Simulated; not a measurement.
# How BeSe absorbs and reflects light

Wanted: where BeSe starts to absorb, how strongly, and its refractive index. The cell comes from an older database entry, whose edges can differ from later determinations, mostly by under a per cent.

Program: an electronic-structure code. Level of theory: DFT, PBE, plane-wave PAW, default files, scalar-relativistic, independent-particle optical response without local fields. Results are calculated unless marked as measured.

The database entry behind the starting cell differs from later determinations by our own check (about 1.3 % short), so it need not match the best structure at ambient conditions.

**1. The starting structure**

It takes space group F-43m (No. 216, cubic). The conventional cell has a = 5.070 Å, b = 5.070 Å, c = 5.070 Å, α = 90.00°, β = 90.00°, γ = 90.00°. Nearest to Se lie 4 Be at 2.20 Å. Be has 4 Se at 2.20 Å nearest. Farther neighbours and most contacts between anions are not listed.

**2. Ground state and bands**

First the ground state: is it a metal or has it a gap?

This step: DFT, PBE, plane-wave PAW, default files, scalar-relativistic, ground state.

Contents of input.yaml:

```yaml
crystal:
  lattice:
    - [0.0, 2.535, 2.535]
    - [2.535, 0.0, 2.535]
    - [2.535, 2.535, 0.0]
  atoms:
    - { symbol: Se, position: [0.75, 0.75, 0.75] }
    - { symbol: Be, position: [0.0, 0.0, 0.0] }
kpoints:
  mp_grid: { grid: [8, 8, 8] }
  band_path:
    path:
      - [[0.0, 0.0, 0.0], [0.5, 0.0, 0.5], [0.5, 0.25, 0.75], [0.375, 0.375, 0.75], [0.0, 0.0, 0.0], [0.5, 0.5, 0.5], [0.625, 0.25, 0.625], [0.5, 0.25, 0.75], [0.5, 0.5, 0.5], [0.375, 0.375, 0.75]]
      - [[0.625, 0.25, 0.625], [0.5, 0.0, 0.5]]
    npoints: 6
scf:
  occupations: { method: fermi_dirac, width: 0.05 }
  n_extra_bands: 6
hamiltonian:
  xc: pbe
  pseudopotentials: { kind: paw }
output:
  forces: true
  stress: true
  populations: true
  write_bands: true
  write_density: true
  write_potential: true
  elf: true
  volumetric_format: npy
```

Started as:

```console
$ dft run input.yaml --threads 4 --pin off --max-ram 8192MiB --backend cpu --events-out ev --progress --plain --runs-dir out
```

Numbers of over 12 decimals in the logs are rounded to 6 here.

The log of the run:

```text
scf.n_extra_bands = 6 over 9 filled bands (N_el = 18.0): the run solves 15 bands
Engine: dft, aarch64-unknown-linux-gnu
Pseudopotentials: kind: paw
Pseudopotential: Se, paw, valence charge 16, recommended cutoff 420 eV (normal), Se.paw
Pseudopotential: Be, paw, valence charge 2, recommended cutoff 420 eV (normal), Be.paw
Functional definition: PBE
  parameter kappa = 0.804
  parameter beta = 0.066725
  exchange = pbe_x(kappa = kappa, mu = beta*pi^2/3)
  correlation = pbe_c(beta = beta)
Crystal: 2 atoms, lattice volume = 32.581 Å³
Basis set: ecut = 420 eV, 609 PW (Γ), exchange–correlation on 48×48×48 points (8 copies of the dense FFT grid, shifted against one another)
Bands: 15, of which v1, the nominal top of the filled ones, is band 9 counted from 1 (8 counted from 0)
Symmetry: 24 space group operations
Space group: F-43m (ITA 216), of the structure as read, at distance tolerance 3.2e-5 Å
k-points: 29 of 512 (time reversal used)
Non-local potential: Se, projectors of the file, l = 0: 2, l = 1: 2, l = 2: 3, l = 3: 1
Non-local potential: Be, projectors of the file, l = 0: 2, l = 1: 2, l = 2: 1
PAW form: soft (Blöchl's): semilocal exchange-correlation on the pseudo side does not see the compensation charge
PAW one-centre angular grid: Se, 590 points (default); XC on 64 Gauss nodes
PAW one-centre angular grid: Be, 110 points (default); XC on 64 Gauss nodes
Initial density: superposition of atomic densities (neutral atoms: chi_scale 0, normalization atom), corrected by the library's trained network
Initial wavefunctions: pseudopotential atomic-orbital guess
Functional: x = pbe(κ = 0.804, μ = 0.219515), c = pbe(β = 0.066725)
SCF iter   1: F=—  HF=-5563.403495 eV  |F-HF|=—  |Δ(HF+E_count)|=         —  Δρ=5.18e-4  dr2=6.05e-5  ethr=1.77e-3  ⟨swp⟩=6.0  Hψ=2550  notcnv=0
preconditioner: auto → none  [insulator: Δε(μ)=2.533 eV  Ē_g=14.339 eV  σ=0.050 eV  W_gap=1.00  n_scr=8 (ndim 8)  ℏωp=18.4 eV  f_vac=0.008  D(μ)=0.00/eV (n_scr^D=0)  ε∞_Penn≈2.6]
SCF iter   2: F=—  HF=-5563.403505 eV  |F-HF|=—  |Δ(HF+E_count)|=   9.22e-6  Δρ=3.80e-4  dr2=5.27e-5  ethr=3.36e-7  ⟨swp⟩=2.0  Hψ=923  notcnv=0  defer=4
SCF iter   3: F=—  HF=-5563.403505 eV  |F-HF|=—  |Δ(HF+E_count)|=   6.53e-8  Δρ=1.19e-4  dr2=1.40e-6  ethr=2.93e-7  ⟨swp⟩=2.8  Hψ=647  notcnv=0  defer=4
SCF iter   4: F=—  HF=-5563.403513 eV  |F-HF|=—  |Δ(HF+E_count)|=   8.34e-6  Δρ=5.59e-5  dr2=8.35e-7  ethr=7.80e-9  ⟨swp⟩=2.0  Hψ=501  notcnv=0  defer=4
SCF iter   5: F=—  HF=-5563.403514 eV  |F-HF|=—  |Δ(HF+E_count)|=   8.84e-7  Δρ=1.85e-5  dr2=1.51e-7  ethr=4.64e-9  ⟨swp⟩=2.1  Hψ=494  notcnv=0  defer=4
SCF iter   6: F=-5563.403514 eV  HF=-5563.403514 eV  |F-HF|=1.87e-8  |Δ(HF+E_count)|=   4.29e-8  Δρ=5.98e-6  dr2=1.76e-8  ethr=5.56e-10  ⟨swp⟩=9.9  Hψ=2771  notcnv=0
SCF 1 converged in 6 iterations: F = -5563.403514 eV  dr2 = 1.76e-8
  greatest PAW one-centre occupation: 1.000 electrons in one spin orbital (limit 2), on the Se atom at site 0 (counted from 0), in its partial waves of l = 2
NSCF: frozen V_eff on 62 k-points
SCF converged after 6 iterations
Free energy (F): -5563.403514 eV
Harris-Foulkes:  -5563.403514 eV  (|F-HF|=1.87e-8)
Internal energy: -5563.403514 eV  (E = F + TS)
E sigma→0 (E₀):  -5563.403514 eV
Fermi energy:    8.826974 eV
--- Per-component energies (eV) ---
  E_band       = -374.909448
  E_kinetic    = 140.663438
  E_local      = -2480.484534  (includes V_loc(G=0)·N_el)
  E_nonlocal   = -591.928766
  E_hartree    = 1229.029067
  E_xc         = -124.713249
  E_vxc        = -120.014664  (∫ρ·V_xc dr)
  E_paw        = -1970.254195  (= ΣΔE_a)
  E_vpaw       = 218.803685  (= ΣTr[D̂ρ^β])
  E_aug_tail   = -0.000582  (compensation charges beyond the density's cutoff)
  E_ewald      = -1765.714693
  E_smearing   = -0.000000  (= −TS)
  E_closure    = -0.000000  (closes the sum)
  Σ components = -5563.403514   (vs F -5563.403514, Δ=0.00e0)
--- Forces (eV/Å), atoms counted from 1 ---
  atom   1  Se     0.00000000     0.00000000     0.00000000
  atom   2  Be    -0.00000000     0.00000000    -0.00000000
  max |Σ_I F_I| component: 3.98e-16 eV/Å
--- Stress (GPa, compression-positive) ---
        5.363235      -0.000000      -0.000000
        0.000000       5.363235       0.000000
       -0.000000       0.000000       5.363235
  P = ⅓ Tr σ = 5.3632 GPa (53.632 kbar)
--- Band table (eV; the first three rows and the last of 29) ---
  k-point 0: bands = [... 5 lower, -6.5332, 7.5573, 7.5573, 7.5573, 12.2522, 12.5712, 12.5712, 12.5712, ... 2 higher]
  k-point 1: bands = [... 5 lower, -6.3696, 6.1921, 7.3308, 7.3308, 12.2837, 12.9413, 12.9413, 13.9370, ... 2 higher]
  k-point 2: bands = [... 5 lower, -5.9222, 4.0054, 6.8904, 6.8904, 12.1859, 13.5084, 13.5084, 16.1998, ... 2 higher]
  k-point 28: bands = [... 5 lower, -4.5382, 2.9728, 3.5209, 4.0552, 13.7535, 14.8455, 14.9483, 15.8374, ... 2 higher]
--- Löwdin populations: 2 sites ---
  site symbol       q [e]
     0     Se     17.0638
     1     Be      0.6018
  spilling = 0.018577 (of n_electrons = 18.000000)
```

The job ended after 1.1 s (4 threads of Arm Neoverse V1, shared host; peak memory 0.3 GiB).

The column dr2 measures how far the density is from self-consistency, as an energy; F and HF (Harris–Foulkes) agree once it is small.

Read-outs, printed or worked out from the files:

| Property | Result |
| --- | --- |
| free energy | -5563.4035 eV |
| Fermi energy | 8.827 eV |
| gap by band count | 2.535 eV |
| electrons | 18 |
| symmetry operations | 24 |
| pressure | 5.363 GPa |
| gap on the k-mesh | 2.535 eV |
| volume | 32.58 Å³ |
| gap on the path | 2.535 eV |
| least direct gap on the path | 4.695 eV |

There is a gap, 2.54 eV on the path, so no carriers' term is needed. The cell is left with a pressure of 5.4 GPa, as it stands unrelaxed at this level.

Electronic bands along the path, in eV, zero at the Fermi level; v1 is the highest filled band, c1 the lowest empty one:

```csv
point,v3,v2,v1,c1,c2,c3,c4
Γ,-1.27,-1.27,-1.27,3.42,3.74,3.74,3.74
halfway,-4.30,-3.02,-3.02,2.47,4.60,6.91,6.91
X,-6.58,-4.08,-4.08,1.27,2.92,10.81,10.81
halfway,-6.33,-4.59,-4.46,2.52,3.99,9.00,9.53
W,-5.85,-5.31,-4.77,4.93,6.02,6.12,7.01
halfway,-6.03,-5.43,-4.16,3.42,5.76,7.34,8.18
K,-6.12,-5.53,-3.62,2.45,5.64,8.67,9.11
halfway,-5.06,-3.59,-1.93,4.20,4.95,5.42,6.72
Γ,-1.27,-1.27,-1.27,3.42,3.74,3.74,3.74
halfway,-4.82,-1.94,-1.94,3.36,4.68,4.68,7.37
L,-7.26,-2.41,-2.41,3.23,4.72,4.72,8.86
halfway,-6.87,-4.03,-2.93,3.40,5.74,6.13,8.55
U,-6.12,-5.53,-3.62,2.45,5.64,8.67,9.11
halfway,-6.03,-5.43,-4.16,3.42,5.76,7.34,8.18
W,-5.85,-5.31,-4.77,4.93,6.02,6.12,7.01
halfway,-6.74,-4.27,-3.26,4.23,4.56,7.28,8.64
L,-7.26,-2.41,-2.41,3.23,4.72,4.72,8.86
halfway,-6.87,-4.03,-2.93,3.40,5.74,6.13,8.55
K,-6.12,-5.53,-3.62,2.45,5.64,8.67,9.11
jump to U,-6.12,-5.53,-3.62,2.45,5.64,8.67,9.11
halfway,-6.45,-4.64,-3.96,1.77,3.58,10.11,10.24
X,-6.58,-4.08,-4.08,1.27,2.92,10.81,10.81
```

The electronic bands as a text plot (rows in eV, shown from -7.3 to 7.3 only):

```
    7.0 |    +       ++   +  ++              +   +++        +
    6.4 |             +    ++  +            + +   +        +
    5.8 |            +++++ ++       ++      +  +++++  +    + +
    5.1 |  ++                ++           ++      + +  + ++
    4.5 |    +      +++        +++ ++++++++        +++++++    +
    3.9 |++   ++           +++++++++       +     +   ++   +
    3.3 |++     + +++  +  +     +++++++++++ ++         +++ ++  +
    2.7 |  +++   +      ++                    +++            +  +
    2.1 |     ++   +                                          +
    1.5 |       +++                                            ++
    0.9 |
    0.3 |
   -0.3 |
   -0.9 |
   -1.5 |**                    *******
   -2.1 | ***                ** ** *  ****              *
   -2.7 |    *             **  *          ***         ** ***
   -3.3 |  ** **         **  **     **     * ***     **   * **
   -3.9 |       ***    **      *            *   *   *      *  ***
   -4.5 |    *     ****    **         *      *   *** *      *  *
   -5.1 |     **    ****  *  **               *  ****         *
   -5.7 |            ***** **                  *****         *
   -6.3 |       *****   ***            *     ****   *       *****
   -7.0 |                               *****        *******
         Γ       X    W  K        Γ      L     U  W     L   K|U X
```

Valence density in the ac plane of a cell with a along [110], b along [-110] and c along [001] of the cube at fractional y = 0.000, with atoms of Se and Be within 0.2 Å of it. It is the smooth field of the valence electrons, not physical close to the nuclei.

Ten steps, logarithmic in the rise over the least value, from '_' (0 e/Å³) to '@' (32 e/Å³), each cell a mean:
```
________________________________________
________________________________________
________________________________________
________________________________________
________________________________________
________________________________________
________________________________________
______..::::....__________..::::....____
____..::==++--..________..::==++--..____
____::==%%@@**::..______::==%%@@**::..__
__..::++@@@@##--..____..::++@@@@##--..__
....::--**##++::........::--**##++::....
__....::----::::....__....::----::::....
__................____................__
```

ELF in the ac plane of a cell with a along [110], b along [-110] and c along [001] of the cube at fractional y = 0.000, with atoms of Se and Be within 0.2 Å of it. It is the smooth field of the valence electrons, not physical close to the nuclei.

Values, 8 rows by 16 columns, each cell a mean:
```
0.09 0.16 0.25 0.26 0.25 0.26 0.20 0.10 0.09 0.16 0.25 0.26 0.25 0.26 0.20 0.10
0.27 0.19 0.08 0.03 0.02 0.06 0.15 0.25 0.27 0.19 0.08 0.03 0.02 0.06 0.15 0.25
0.11 0.07 0.04 0.03 0.04 0.03 0.06 0.10 0.11 0.07 0.04 0.03 0.04 0.03 0.06 0.10
0.02 0.05 0.17 0.35 0.39 0.24 0.08 0.03 0.02 0.05 0.17 0.35 0.39 0.24 0.08 0.03
0.05 0.29 0.60 0.73 0.73 0.67 0.41 0.10 0.05 0.29 0.60 0.73 0.73 0.67 0.41 0.10
0.22 0.60 0.73 0.46 0.35 0.67 0.69 0.35 0.22 0.60 0.73 0.46 0.35 0.67 0.69 0.35
0.37 0.80 0.84 0.59 0.49 0.78 0.85 0.54 0.37 0.80 0.84 0.59 0.49 0.78 0.85 0.54
0.07 0.52 0.78 0.75 0.73 0.78 0.68 0.18 0.07 0.52 0.78 0.75 0.73 0.78 0.68 0.18
```

**3. Spectrum**

The spectrum is a sum over vertical transitions between filled and empty bands at the fixed density, so many empty bands are needed.

This step: DFT, PBE, plane-wave PAW, default files, scalar-relativistic, independent-particle optical response without local fields.

input.yaml, the sections that differ from step 2:

```yaml
kpoints:
  mp_grid: { grid: [8, 8, 8] }
scf:
  occupations: { method: fixed }
output:
  optics:
    e_range: [0, 20]
    de: 0.05
    sigma: 0.15
    nscf_kmesh: { grid: [10, 10, 10] }
    bands: { spectra_wanted_up_to: 20 }
# crystal, hamiltonian: as in step 2
```

The log of the run:

```text
[...]
Crystal: 2 atoms, lattice volume = 32.581 Å³
Basis set: ecut = 420 eV, 609 PW (Γ)
Bands: 13, of which v1, the nominal top of the filled ones, is band 9 counted from 1 (8 counted from 0)
Symmetry: 24 space group operations
[...]
k-points: 29 of 512 (time reversal used)
[...]
SCF iter   1: F=—  HF=-5563.403468 eV  |F-HF|=—  |Δ(HF+E_count)|=         —  Δρ=5.00e-4  dr2=5.41e-5  ethr=1.77e-3  ⟨swp⟩=5.0  Hψ=1989  notcnv=0  defer=44
[...]
SCF iter   7: F=-5563.403486 eV  HF=-5563.403486 eV  |F-HF|=3.64e-12  |Δ(HF+E_count)|=  1.71e-10  Δρ=1.25e-7  dr2=7.51e-12  ethr=1.00e-12  ⟨swp⟩=3.1  Hψ=1635  notcnv=0
SCF 1 converged in 7 iterations: F = -5563.403486 eV  dr2 = 7.51e-12
[...]
NSCF: frozen V_eff on 47 k-points
[...]
output.optics: what the bands over the 27 summed would add to eps1, eps2 and the energy-loss function is held between a lower and an upper bound (6 Lanczos steps). eps1, eps2 and their loss function (loss_summed_bands) are given on every row as the summed bands alone make them. Along an axis, on a row where the two bounds hold the loss function to about 1 % of the greater of itself and 0.5 % of |1/eps|, its cell (loss_completed) is given, with the completed eps1 and eps2 that it is formed of (a cell that is left empty reads nan in the table and null in the record). The two bounds hold it so along every axis on all 401 rows up to 20.000 eV. [rest of the remark cut]
SCF converged after 7 iterations
Free energy (F): -5563.403486 eV
[...]
Internal energy: -5563.403486 eV  (E = F + TS)
E sigma→0 (E₀):  -5563.403486 eV
Fermi energy:    7.557423 eV
[...]
--- Band table (eV; the first three rows and the last of 29) ---
  k-point 0: bands = [... 5 lower, -6.5331, 7.5574, 7.5574, 7.5574, 12.2522, 12.5712, 12.5712, 12.5712]
  k-point 1: bands = [... 5 lower, -6.3695, 6.1921, 7.3309, 7.3309, 12.2837, 12.9413, 12.9413, 13.9371]
  k-point 2: bands = [... 5 lower, -5.9221, 4.0055, 6.8904, 6.8904, 12.1859, 13.5084, 13.5084, 16.1998]
  k-point 28: bands = [... 5 lower, -4.5381, 2.9728, 3.5209, 4.0552, 13.7535, 14.8454, 14.9483, 15.8374]
```

Run time: 6.6 s. Hardware: 4 threads; peak memory 0.54 GiB.

Numbers from this step:

* electronic dielectric constant ε∞, mean over x, y and z (by symmetry where fewer were run): 6.523
* absorption onset, first axis (α over 10⁴ cm⁻¹, or the direct gap if that lies higher): 4.695 eV
* main peak of Im epsilon, first axis: 6.314 eV
* least direct gap on the mesh: 4.695 eV
* bands summed: 27
* spectra valid up to: 31.02 eV
* program's estimate of the k-sum error in Im epsilon: 0.09 %
* electrons in the f-sum: 8.411

The Im ε, any direction has structure finer than the step of the table below, so its rows give means over 1 eV, whole bins alone (the curve runs from 0 to 20 eV). Peaks (eV: height): 6.3: 27.8.

Table of Im ε, any direction by photon energy; means over each step:

```
photon energy (eV)  Im ε, any direction
                 4               7.8e-4
                 5                 4.28
                 6                 20.2
                 7                 13.7
                 8                 8.30
                 9                 4.49
                10                 2.62
                11                 2.07
                12                 1.52
                13                 1.19
                14                0.875
                15                0.655
                16                0.568
                17                0.474
                18                0.413
                19                0.376
```

Re ε, any direction against photon energy:

```
photon energy (eV)  Re ε, any direction
               0.0                 6.52
               0.5                 6.55
               1.0                 6.65
               1.5                 6.82
               2.0                 7.07
               2.5                 7.44
               3.0                 7.97
               3.5                 8.75
               4.0                 10.0
               4.5                 12.5
               5.0                 17.1
               5.5                 19.0
               6.0                 13.9
               6.5                -5.34
               7.0                -1.28
               7.5                -4.47
               8.0                -5.28
               8.5                -4.89
               9.0                -4.27
               9.5                -3.71
              10.0                -3.11
              10.5                -2.31
              11.0                -2.20
              11.5                -1.94
              12.0                -1.67
              12.5                -1.45
              13.0                -1.37
              13.5                -1.18
              14.0               -0.996
              14.5               -0.884
              15.0               -0.736
              15.5               -0.556
              16.0               -0.490
              16.5               -0.396
              17.0               -0.299
              17.5               -0.230
              18.0               -0.186
              18.5               -0.112
              19.0              -0.0605
              19.5              -0.0774
              20.0              -0.0272
```

Table of loss function −Im 1/ε at q → 0, any direction by energy loss; read off at these points:

energy loss (eV), loss function −Im 1/ε at q → 0, any direction and a bar:
```
      4.5       0.00 
      5.0       0.01 
      5.5       0.02 
      6.0       0.03 
      6.5       0.04 
      7.0       0.08 #
      7.5       0.08 #
      8.0       0.09 #
      8.5       0.10 #
      9.0       0.12 #
      9.5       0.13 #
     10.0       0.16 #
     10.5       0.22 ##
     11.0       0.23 ##
     11.5       0.26 ##
     12.0       0.30 ##
     12.5       0.35 ###
     13.0       0.36 ###
     13.5       0.42 ###
     14.0       0.50 ####
     14.5       0.56 ####
     15.0       0.67 #####
     15.5       0.90 #######
     16.0       1.01 ########
     16.5       1.23 ##########
     17.0       1.51 ############
     17.5       1.74 ##############
     18.0       2.04 ################
     18.5       2.42 ###################
     19.0       2.52 ####################
     19.5       2.86 #######################
     20.0       3.75 ##############################
```

Refractive index n and extinction k against photon energy:

```
photon energy (eV)      n      k
                 0   2.55      0
                 1   2.58      0
                 2   2.66      0
                 3   2.82      0
                 4   3.16      0
                 5   4.15  0.439
                 6   4.34   2.22
                 7   2.42   2.67
                 8   1.47   2.73
                 9  0.966   2.28
                10  0.686   1.89
                11  0.664   1.63
                12  0.526   1.40
                13  0.471   1.26
                14  0.403   1.08
                15  0.345  0.925
                16  0.369  0.791
                17  0.361  0.655
                18  0.361  0.562
                19  0.407  0.476
                20  0.345  0.382
```

Values under 1 per cm are given as 1. Table of absorption coefficient, any direction by photon energy:

photon energy (eV), log10 absorption coefficient, any direction (1/cm) and a bar:
```
     0.00        0.0 
     1.00        0.0 
     2.00        0.0 
     3.00        0.0 
     4.00        0.0 
     5.00        5.3 #########################
     6.00        6.1 #############################
     7.00        6.3 ##############################
     8.00        6.3 ##############################
     9.00        6.3 ##############################
    10.00        6.3 ##############################
    11.00        6.3 ##############################
    12.00        6.2 #############################
    13.00        6.2 #############################
    14.00        6.2 #############################
    15.00        6.1 #############################
    16.00        6.1 #############################
    17.00        6.1 #############################
    18.00        6.0 ############################
    19.00        6.0 ############################
    20.00        5.9 ############################
```

From ε follow the optical constants at some laser and lamp lines:

```csv
wavelength (nm),n,k,R (%),1/α
1550,2.57,0.000,19.3,over 1 mm
1064,2.59,0.000,19.6,over 1 mm
633,2.65,0.000,20.5,over 1 mm
450,2.77,0.000,22.1,over 1 mm
365,2.93,0.000,24.1,over 1 mm
308,3.18,0.000,27.2,over 1 mm
248,4.15,0.439,37.9,45 nm
```

Rows near the edge hang on the gap, which this functional as a rule makes too small, and phonon-assisted absorption is left out.

A film 1 µm thick would pass 65 % of daylight and look colourless, dimmed by reflection in transmission (x = 0.315, y = 0.332).

The f-sum over the summed bands holds 8.4 of the cell's 18 electrons outside the frozen cores, 12 of which lie in bands more than 12 eV below the Fermi level, whose transitions come at higher energies. Up to 20 eV the strength has a mean oscillator energy of 7.5 eV, close to the main peak.

(Part 1 of 2 ends here.)

[Logs are printed without paths, hosts, clocks, repeated set-up lines and the standing remarks that a program may print on its own settings, such as how far it seeks lower states.]

[Hosts, paths, dates, database ids (printed as entryN), source tags and the programs' standing remarks are cut or masked in the printed files.]
